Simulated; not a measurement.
**The substitutional impurity Al_Zn in ZnO (P6_3mc) at charge −1**

One charge state (−1) of a substitutional impurity in ZnO (P6_3mc), run in a cell of 72 host atoms with 1 Zn taken out and 1 Al put in.

Main program and level: unnamed code; plane-wave PAW DFT, r2SCAN; relaxation and single points of a defect supercell at fixed charge in a uniform background.

**1. The structure**

The cell holds 72 atoms: 35 Zn, 36 O and 1 Al. Its edges and angles: a = 9.705 Å, b = 9.705 Å, c = 10.424 Å, α = 90.0°, β = 90.0°, γ = 120.0°. It derives from ZnO (space group P6_3mc). Nearest the centre at fractional (0.444, 0.556, 0.500): Al38 at 0.00 Å, O11 at 1.97 Å, O43 at 1.97 Å, O35 at 1.97 Å, O40 at 1.98 Å, Zn9 at 3.21 Å, Zn41 at 3.21 Å, Zn13 at 3.21 Å. The cell carries charge −1.

Structure file:

```xyz
72
Lattice="9.7047 0.0000 0.0000 -4.8523 8.4045 0.0000 0.0000 0.0000 10.4244" Properties=species:S:1:pos:R:3 pbc="T T T"
Zn    1.6174    0.9338    2.6083
Zn    0.0000    1.8677    0.0022
O     1.6174    0.9338    4.5862
O     0.0000    1.8677    1.9801
Zn    1.6174    0.9338    7.8205
Zn    0.0000    1.8677    5.2144
O     1.6174    0.9338    9.7984
O     0.0000    1.8677    7.1923
Zn    0.0000    3.7353    2.6083
Zn   -1.6174    4.6692    0.0022
O     0.0000    3.7353    4.5862
O    -1.6174    4.6692    1.9801
Zn    0.0000    3.7353    7.8205
Zn   -1.6174    4.6692    5.2144
O     0.0000    3.7353    9.7984
O    -1.6174    4.6692    7.1923
Zn   -1.6174    6.5368    2.6083
Zn   -3.2349    7.4707    0.0022
O    -1.6174    6.5368    4.5862
O    -3.2349    7.4707    1.9801
Zn   -1.6174    6.5368    7.8205
Zn   -3.2349    7.4707    5.2144
O    -1.6174    6.5368    9.7984
O    -3.2349    7.4707    7.1923
Zn    4.8523    0.9338    2.6083
Zn    3.2349    1.8677    0.0022
O     4.8523    0.9338    4.5862
O     3.2349    1.8677    1.9801
Zn    4.8523    0.9338    7.8205
Zn    3.2349    1.8677    5.2144
O     4.8523    0.9338    9.7984
O     3.2349    1.8677    7.1923
Zn    3.2349    3.7353    2.6083
Zn    1.6174    4.6692    0.0022
O     3.2349    3.7353    4.5862
O     1.6174    4.6692    1.9801
Zn    3.2349    3.7353    7.8205
Al    1.6174    4.6692    5.2144
O     3.2349    3.7353    9.7984
O     1.6174    4.6692    7.1923
Zn    1.6174    6.5368    2.6083
Zn    0.0000    7.4707    0.0022
O     1.6174    6.5368    4.5862
O     0.0000    7.4707    1.9801
Zn    1.6174    6.5368    7.8205
Zn    0.0000    7.4707    5.2144
O     1.6174    6.5368    9.7984
O     0.0000    7.4707    7.1923
Zn    8.0872    0.9338    2.6083
Zn    6.4698    1.8677    0.0022
O     8.0872    0.9338    4.5862
O     6.4698    1.8677    1.9801
Zn    8.0872    0.9338    7.8205
Zn    6.4698    1.8677    5.2144
O     8.0872    0.9338    9.7984
O     6.4698    1.8677    7.1923
Zn    6.4698    3.7353    2.6083
Zn    4.8523    4.6692    0.0022
O     6.4698    3.7353    4.5862
O     4.8523    4.6692    1.9801
Zn    6.4698    3.7353    7.8205
Zn    4.8523    4.6692    5.2144
O     6.4698    3.7353    9.7984
O     4.8523    4.6692    7.1923
Zn    4.8523    6.5368    2.6083
Zn    3.2349    7.4707    0.0022
O     4.8523    6.5368    4.5862
O     3.2349    7.4707    1.9801
Zn    4.8523    6.5368    7.8205
Zn    3.2349    7.4707    5.2144
O     4.8523    6.5368    9.7984
O     3.2349    7.4707    7.1923
```

The host's dielectric constants go in as inputs: (5.30, 5.30, 5.34) for the electrons alone, (10.07, 10.07, 10.93) with the ions, from a response run on this crystal (DFPT, PBEsol) at that run's own cell.

The cell's shortest repeat is 9.7 Å.

**2. Relaxing the atoms, r2SCAN**

Random displacements of about 0.05 Å break the site symmetry at the start, so that the relaxation can reach a distorted minimum if there is one. Forces are taken at one point at (¼, ¼, ¼). The cell holds 1 electron more than the neutral one, with a uniform background that keeps it neutral on the whole.

Input file qm1.relax/input.yaml:

```yaml
crystal:
  lattice:
    - [3.23489549, 0.0, 0.0]
    - [-1.61744775, 2.80150168, 0.0]
    - [0.0, 0.0, 5.2122085]
  atoms:
    - { symbol: Zn, position: [0.66666667, 0.33333333, 0.50041752] }
    - { symbol: Zn, position: [0.33333333, 0.66666667, 0.00041752] }
    - { symbol: O, position: [0.66666667, 0.33333333, 0.87989248] }
    - { symbol: O, position: [0.33333333, 0.66666667, 0.37989248] }
  supercell: [3, 3, 2]
  defects: [{ substitution: { at: 37, symbol: Al } }]
total_charge: -1
basis:
  ecutwfc: 500
  xc_grid: 2
hamiltonian:
  xc: r2scan
  pseudopotentials: { kind: paw, paw: { folder: soft_1 } }
kpoints:
  mp_grid: { grid: [1, 1, 1], shift: [0.25, 0.25, 0.25] }
scf:
  occupations: { method: fixed }
  max_iter: 80
output:
  forces: true
  charged_corrections: { epsilon: [5.3, 5.3, 5.34], static_epsilon: [10.07, 10.07, 10.93] }
relax:
  f_tol: 0.02
  max_steps: 80
  random_displacement: { amplitude: 0.05, seed: 1236 }
checkpoint:
  write: "../qm1.relax.run"
  compress: false
  write_wavefunctions: true
  write_every: 100000
```

Started as:

```sh
$ dft run input.yaml --threads 4 --pin off --max-ram 15073MiB --backend cpu --events-out ev --progress --plain --runs-dir out
```

Numbers of over 12 decimals in the logs are rounded to 6 here.

Output:

```text
[... repeated set-up lines and file paths are left out, and long positions are rounded to six places ...]
Engine: dft, aarch64-unknown-linux-gnu
Pseudopotentials: kind: paw
Pseudopotential: Zn, paw, valence charge 12, recommended cutoff 500 eV (meta_gga), soft_1/Zn.paw
Pseudopotential: O, paw, valence charge 6, recommended cutoff 500 eV (meta_gga), soft_1/O.paw
Pseudopotential: Al, paw, valence charge 3, recommended cutoff 500 eV (meta_gga), soft_1/Al.paw
Functional definition: r2SCAN
  parameter k0 = 0.174
  parameter k1 = 0.065
  parameter a1 = 4.9479
  exchange = r2scan_x(k0 = k0, k1 = k1, a1 = a1)
  correlation = r2scan_c
Crystal: 72 atoms, lattice volume = 850.248 Å³
Basis set: ecut = 500 eV, 21561 PW (Γ), exchange–correlation on 144×144×160 points (8 copies of the dense FFT grid, shifted against one another)
Bands: 392, of which v1, the nominal top of the filled ones, is band 320 counted from 1 (319 counted from 0)
Symmetry: 1 space group operations
k-points: 1
Non-local potential: Zn, projectors of the file, l = 0: 2, l = 1: 2, l = 2: 3, l = 3: 1
Non-local potential: O, projectors of the file, l = 0: 2, l = 1: 2, l = 2: 1
Non-local potential: Al, projectors of the file, l = 0: 2, l = 1: 2, l = 2: 1
PAW form: soft (Blöchl's): semilocal exchange-correlation on the pseudo side does not see the compensation charge
PAW frozen core: Zn, regenerated for the run's functional (the file was generated under x = pbe(κ = 0.804, μ = 0.219515), c = pbe(β = 0.066725))
PAW frozen core: O, regenerated for the run's functional (the file was generated under x = pbe(κ = 0.804, μ = 0.219515), c = pbe(β = 0.066725))
PAW frozen core: Al, regenerated for the run's functional (the file was generated under x = pbe(κ = 0.804, μ = 0.219515), c = pbe(β = 0.066725))
PAW one-centre angular grid: Zn, 590 points (default); XC on 160 Gauss nodes
PAW one-centre angular grid: O, 302 points (default); XC on 160 Gauss nodes
PAW one-centre angular grid: Al, 302 points (default); XC on 160 Gauss nodes
Initial density: superposition of atomic densities (chi_scale 0.1, normalization cell, long waves kept (reshape's long-wave potential 0.22 eV rms))
Initial wavefunctions: pseudopotential atomic-orbital guess
Functional: x = r2scan, c = r2scan; τ floored in thin density (d = 2e-4 eV/Å³)
SCF iter   1: F=—  HF=-137438.766001 eV  |F-HF|=—  |Δ(HF+E_count)|=         —  Δρ=1.17e-1  dr2=6.35e1  dr2_τ=1.59e0  ethr=3.10e-3  ⟨swp⟩=5.0  Hψ=1429  notcnv=0  defer=70
preconditioner: auto → Resta (q_TF=auto, 2.602 Å⁻¹)  ε∞=5.7  [insulator: Δε(μ)=0.839 eV  Ē_g=14.834 eV  n_scr=242 (ndim 8)  ℏωp=32.2 eV  f_vac=0.000  ε∞_Penn≈5.7]
SCF iter   2: F=—  HF=-137424.088475 eV  |F-HF|=—  |Δ(HF+E_count)|=    1.47e1  Δρ=2.88e-2  dr2=6.69e0  dr2_τ=2.88e-1  ethr=3.10e-3  ⟨swp⟩=3.0  Hψ=718  notcnv=0  defer=70
SCF iter   3: F=—  HF=-137423.345106 eV  |F-HF|=—  |Δ(HF+E_count)|=   7.43e-1  Δρ=2.06e-2  dr2=3.06e0  dr2_τ=6.91e-2  ethr=1.05e-3  ⟨swp⟩=2.0  Hψ=611  notcnv=0  defer=70
SCF iter   4: F=—  HF=-137423.306271 eV  |F-HF|=—  |Δ(HF+E_count)|=   3.88e-2  Δρ=7.86e-3  dr2=2.50e-1  dr2_τ=1.02e-2  ethr=4.78e-4  ⟨swp⟩=3.0  Hψ=613  notcnv=0  defer=70
SCF iter   5: F=—  HF=-137423.481404 eV  |F-HF|=—  |Δ(HF+E_count)|=   1.75e-1  Δρ=3.52e-3  dr2=9.32e-2  dr2_τ=6.20e-3  ethr=3.91e-5  ⟨swp⟩=2.0  Hψ=749  notcnv=0  defer=70
SCF iter   6: F=—  HF=-137423.455868 eV  |F-HF|=—  |Δ(HF+E_count)|=   2.55e-2  Δρ=1.32e-3  dr2=8.34e-3  dr2_τ=8.48e-5  ethr=1.46e-5  ⟨swp⟩=2.0  Hψ=647  notcnv=0  defer=70
SCF iter   7: F=—  HF=-137423.460096 eV  |F-HF|=—  |Δ(HF+E_count)|=   4.23e-3  Δρ=5.09e-4  dr2=1.63e-3  dr2_τ=8.53e-5  ethr=1.30e-6  ⟨swp⟩=2.0  Hψ=647  notcnv=0  defer=70
SCF iter   8: F=—  HF=-137423.459860 eV  |F-HF|=—  |Δ(HF+E_count)|=   2.37e-4  Δρ=2.28e-4  dr2=2.64e-4  dr2_τ=1.92e-5  ethr=2.55e-7  ⟨swp⟩=2.0  Hψ=641  notcnv=0  defer=70
SCF iter   9: F=—  HF=-137423.459776 eV  |F-HF|=—  |Δ(HF+E_count)|=   8.40e-5  Δρ=5.83e-5  dr2=2.24e-5  dr2_τ=1.25e-6  ethr=4.13e-8  ⟨swp⟩=2.0  Hψ=645  notcnv=0  defer=70
SCF iter  10: F=-137423.459771 eV  HF=-137423.459777 eV  |F-HF|=5.62e-6  |Δ(HF+E_count)|=   1.53e-6  Δρ=3.64e-5  dr2=8.10e-6  dr2_τ=7.01e-7  ethr=1.56e-9  ⟨swp⟩=4.0  Hψ=1320  notcnv=0
SCF 1 converged in 10 iterations: F = -137423.459771 eV  dr2 = 8.10e-6
  greatest PAW one-centre occupation: 0.987 electrons in one spin orbital (limit 2), on the Zn atom at site 17 (counted from 0), in its partial waves of l = 2
relax step   1: F+E_penalty+E_count = -137423.45977148 eV  Δ(F+E_penalty+E_count) = +0.000e0 eV  max|allowed force component| = 2.799e0 eV/Å  Δτ_max = 0.0000 Å  (10 SCF iters, dr2 threshold 1.00e-5 eV, accepted)
[... the SCF cycles and remarks between the steps are left out from here to the last step ...]
relax step   2: F+E_penalty+E_count = -137424.93908235 eV  Δ(F+E_penalty+E_count) = -1.479e0 eV  max|allowed force component| = 2.002e0 eV/Å  Δτ_max = 0.0979 Å  (6 SCF iters, dr2 threshold 1.00e-4 eV, accepted)
relax step   3: F+E_penalty+E_count = -137425.94711581 eV  Δ(F+E_penalty+E_count) = -1.008e0 eV  max|allowed force component| = 2.046e-1 eV/Å  Δτ_max = 0.1271 Å  (7 SCF iters, dr2 threshold 1.00e-4 eV, accepted)
relax step   4: F+E_penalty+E_count = -137425.96640861 eV  Δ(F+E_penalty+E_count) = -1.929e-2 eV  max|allowed force component| = 1.063e-1 eV/Å  Δτ_max = 0.0366 Å  (7 SCF iters, dr2 threshold 2.62e-6 eV, accepted)
relax step   5: F+E_penalty+E_count = -137425.97378466 eV  Δ(F+E_penalty+E_count) = -7.376e-3 eV  max|allowed force component| = 1.906e-2 eV/Å  Δτ_max = 0.0112 Å  (7 SCF iters, dr2 threshold 7.06e-7 eV, accepted)
iter 1 solved again at ethr=9.20e-12 eV; its pass at ethr=3.10e-3 eV (dr2=5.89e-8 eV) is discarded
SCF iter   1: F=—  HF=-137425.973785 eV  |F-HF|=—  |Δ(HF+E_count)|=         —  Δρ=3.00e-6  dr2=5.90e-8  dr2_τ=3.03e-9  ethr=9.20e-12  ⟨swp⟩=1.0  Hψ=989  notcnv=0  defer=67
SCF iter   2: F=-137425.973785 eV  HF=-137425.973785 eV  |F-HF|=5.82e-10  |Δ(HF+E_count)|=   7.10e-9  Δρ=1.64e-6  dr2=2.13e-8  dr2_τ=8.53e-10  ethr=9.20e-12  ⟨swp⟩=3.0  Hψ=1036  notcnv=0
SCF 6 converged in 2 iterations: F = -137425.973785 eV  dr2 = 2.13e-8
relax step   6: F+E_penalty+E_count = -137425.97378468 eV  Δ(F+E_penalty+E_count) = -1.391e-8 eV  max|allowed force component| = 1.904e-2 eV/Å  Δτ_max = 0.0000 Å  (2 SCF iters, accepted)
NSCF: frozen V_eff on 1 k-points
the band table was solved once a step of the walk had ended and its energy, with any forces and stress, was formed, with the checks that follow a solve (1529 applications of the Hamiltonian). They found nothing against the state; [...]
iter 1 solved again at ethr=3.34e-12 eV; its pass at ethr=3.10e-3 eV (dr2=2.14e-8 eV) is discarded
SCF iter   1: F=—  HF=-137425.973785 eV  |F-HF|=—  |Δ(HF+E_count)|=         —  Δρ=1.64e-6  dr2=2.13e-8  dr2_τ=8.55e-10  ethr=3.34e-12  ⟨swp⟩=3.0  Hψ=1455  notcnv=0
SCF iter   2: F=-137425.973785 eV  HF=-137425.973785 eV  |F-HF|=8.73e-11  |Δ(HF+E_count)|=   3.38e-9  Δρ=9.74e-7  dr2=9.65e-9  dr2_τ=2.04e-10  ethr=3.33e-12  ⟨swp⟩=2.0  Hψ=716  notcnv=0
SCF 7 converged in 2 iterations: F = -137425.973785 eV  dr2 = 9.65e-9
NSCF: frozen V_eff on 1 k-points
the band table was solved once a step of the walk had ended and its energy, with any forces and stress, was formed, with the checks that follow a solve (1104 applications of the Hamiltonian). They found nothing against the state; [...]
SCF converged after 2 iterations
Free energy (F): -137425.973785 eV
Harris-Foulkes:  -137425.973785 eV  (|F-HF|=8.73e-11)
Internal energy: -137425.973785 eV  (E = F + TS)
E sigma→0 (E₀):  -137425.973785 eV
Fermi energy:    9.417780 eV
--- Per-component energies (eV) ---
  E_band       = 808.093489
  E_kinetic    = 11238.819484
  E_local      = -78769.170720  (includes V_loc(G=0)·N_el)
  E_nonlocal   = 30990.955552
  E_hartree    = 29769.246602
  E_xc         = -5023.503829
  E_vxc        = -5485.642743  (∫ρ·V_xc dr)
  E_paw        = -73562.056791  (= ΣΔE_a)
  E_vpaw       = -17028.643377  (= ΣTr[D̂ρ^β])
  E_aug_tail   = 0.011895  (compensation charges beyond the density's cutoff)
  E_vtau       = 323.270281  (kinetic-family band-sum trace: ∫τ·v_τ [+ j·A + Jᵃ·Aᵃ] dr)
  E_ewald      = -52062.674398
  E_core_change = -7.601579  (= ΣΔE_core)
  E_smearing   = -0.000000  (= −TS)
  E_closure    = 0.000000  (closes the sum)
  E_deformation_potential = -14.145437  (in the stress; not in F)
  Σ components = -137425.973785   (vs F -137425.973785, Δ=0.00e0)
--- Forces (eV/Å), atoms counted from 1 ---
  atom   1  Zn    -0.00214078     0.00093657     0.00170757
  atom   2  Zn    -0.00281489     0.00143282     0.00305104
  [... 6 atoms left out ...]
  atom   9  Zn     0.00461539    -0.00027965    -0.00161571
  [... 1 atom left out ...]
  atom  11  O     -0.01900402    -0.00997644    -0.00676969
  [... 1 atom left out ...]
  atom  13  Zn    -0.00005535    -0.00249774     0.00171762
  [... 19 atoms left out ...]
  atom  33  Zn    -0.00403586     0.00167374    -0.00108220
  [... 1 atom left out ...]
  atom  35  O      0.00492418    -0.00105422    -0.00648132
  [... 2 atoms left out ...]
  atom  38  Al    -0.00260499     0.00260656    -0.00211307
  [... 1 atom left out ...]
  atom  40  O      0.00630810     0.00197429     0.01565938
  atom  41  Zn     0.00212808    -0.00228493     0.00055029
  [... 1 atom left out ...]
  atom  43  O     -0.00111817    -0.00363046    -0.00886048
  [... 1 atom left out ...]
  atom  45  Zn     0.00065292     0.00052894     0.00016519
  [... 27 atoms left out ...]
  max |Σ_I F_I| component: 6.60e-3 eV/Å
--- Charged-cell corrections in eV (Makov–Payne, q = -1.000 e, ε = [10.070, 10.070, 10.930]) ---
  F (periodic)     = -137425.973785  (uncorrected; the corrections below are reported, never added to it)
  E_corr1          = +0.209311  (monopole, q²α_M/2ε̄L, of the cell on which ε is isotropic)
  F Makov-Payne    = -137425.764473  (F + E_corr1; no measured alignment; for a localised charge, not one spread in a band: unchecked)
  no potential alignment in this run, which stands beside a crystal: run the host's input off dft write-host-input, and read the two finished runs by dft place-levels (neither reads a slab, a wire or a sheet, whose cell leaves a vacuum)
--- Band table (eV) ---
  k-point 0: bands = ["-12.5932", "-12.1342", "-12.0922", "-12.0773", [... 384 left out ...] "17.6149", "17.7476", "17.7723", "17.7797"]
--- Relaxed structure (6 steps of the walk, 6 accepted, 0 SCFs on fresh bases) ---
  F+E_penalty+E_count = -137425.97378468 eV   max|allowed force component| = 1.904e-2 eV/Å
  atoms:
    - { symbol: Zn, position: [0.221738, 0.111302, 0.249426] }
    - { symbol: Zn, position: [0.111395, 0.223091, 0.000495] }
    [... 6 atoms left out ...]
    - { symbol: Zn, position: [0.222285, 0.445264, 0.250143] }
    [... 1 atom left out ...]
    - { symbol: O, position: [0.242837, 0.454982, 0.445902] }
    [... 1 atom left out ...]
    - { symbol: Zn, position: [0.221040, 0.444542, 0.749792] }
    [... 19 atoms left out ...]
    - { symbol: Zn, position: [0.555203, 0.445292, 0.250186] }
    [... 1 atom left out ...]
    - { symbol: O, position: [0.545725, 0.454790, 0.446200] }
    [... 2 atoms left out ...]
    - { symbol: Al, position: [0.444569, 0.555821, 0.500847] }
    [... 1 atom left out ...]
    - { symbol: O, position: [0.444084, 0.556131, 0.672667] }
    - { symbol: Zn, position: [0.555148, 0.778174, 0.250228] }
    [... 1 atom left out ...]
    - { symbol: O, position: [0.545511, 0.757792, 0.446085] }
    [... 1 atom left out ...]
    - { symbol: Zn, position: [0.555626, 0.779197, 0.749904] }
    [... 27 atoms left out ...]
```

Wall time 2.7 min (4 threads of Arm Neoverse V2, shared host); peak memory 2.8 GiB.

Step by step:

```csv
step,energy less that of the first step (eV),largest force component (eV/Å)
1,0.0000,2.7987
2,-1.4793,2.0019
3,-2.4873,0.2046
4,-2.5066,0.1063
5,-2.5140,0.0191
6,-2.5140,0.0190
```

The atoms that moved most (Å, from the sites as typed, ahead of the random displacement, the mean shift of all atoms taken out):

```csv
atom,dx,dy,dz,length
O11,0.152,0.084,0.061,0.185
O43,0.003,-0.172,0.063,0.183
O40,-0.003,0.001,-0.181,0.181
O35,-0.142,0.083,0.064,0.177
O15,0.014,0.004,-0.021,0.026
O47,0.003,-0.015,-0.019,0.024
O68,-0.015,-0.003,0.014,0.021
O60,-0.013,-0.004,0.016,0.021
```

The largest force component ends at 0.0190 eV/Å, within the tolerance of 0.02 eV/Å. The energy fell by 2.51 eV, counted from the randomly displaced start.

Neighbours of Al38 at the end:

```csv
atom,distance (Å)
O11,1.790
O43,1.791
O40,1.791
O35,1.792
Zn37,3.200
Zn13,3.204
Zn45,3.204
Zn33,3.207
Zn41,3.212
Zn9,3.213
O36,3.227
Zn30,3.241
Zn14,3.242
Zn62,3.242
Zn70,3.242
Zn46,3.243
```

(Part 1 of 2 ends here.)

[Logs are printed without paths, hosts, clocks, repeated set-up lines and the standing remarks that a program may print on its own settings, such as how far it seeks lower states.]

[Hosts, paths, dates, database ids (printed as entryN), source tags and the programs' standing remarks are cut or masked in the printed files.]

[A defect's name tells the site on which it was built; relaxed atoms can leave that site.]

[For some hosts the program warned that the k-mesh of the response run may be too coarse for force constants and the static dielectric constant; such warnings are not shown here.]
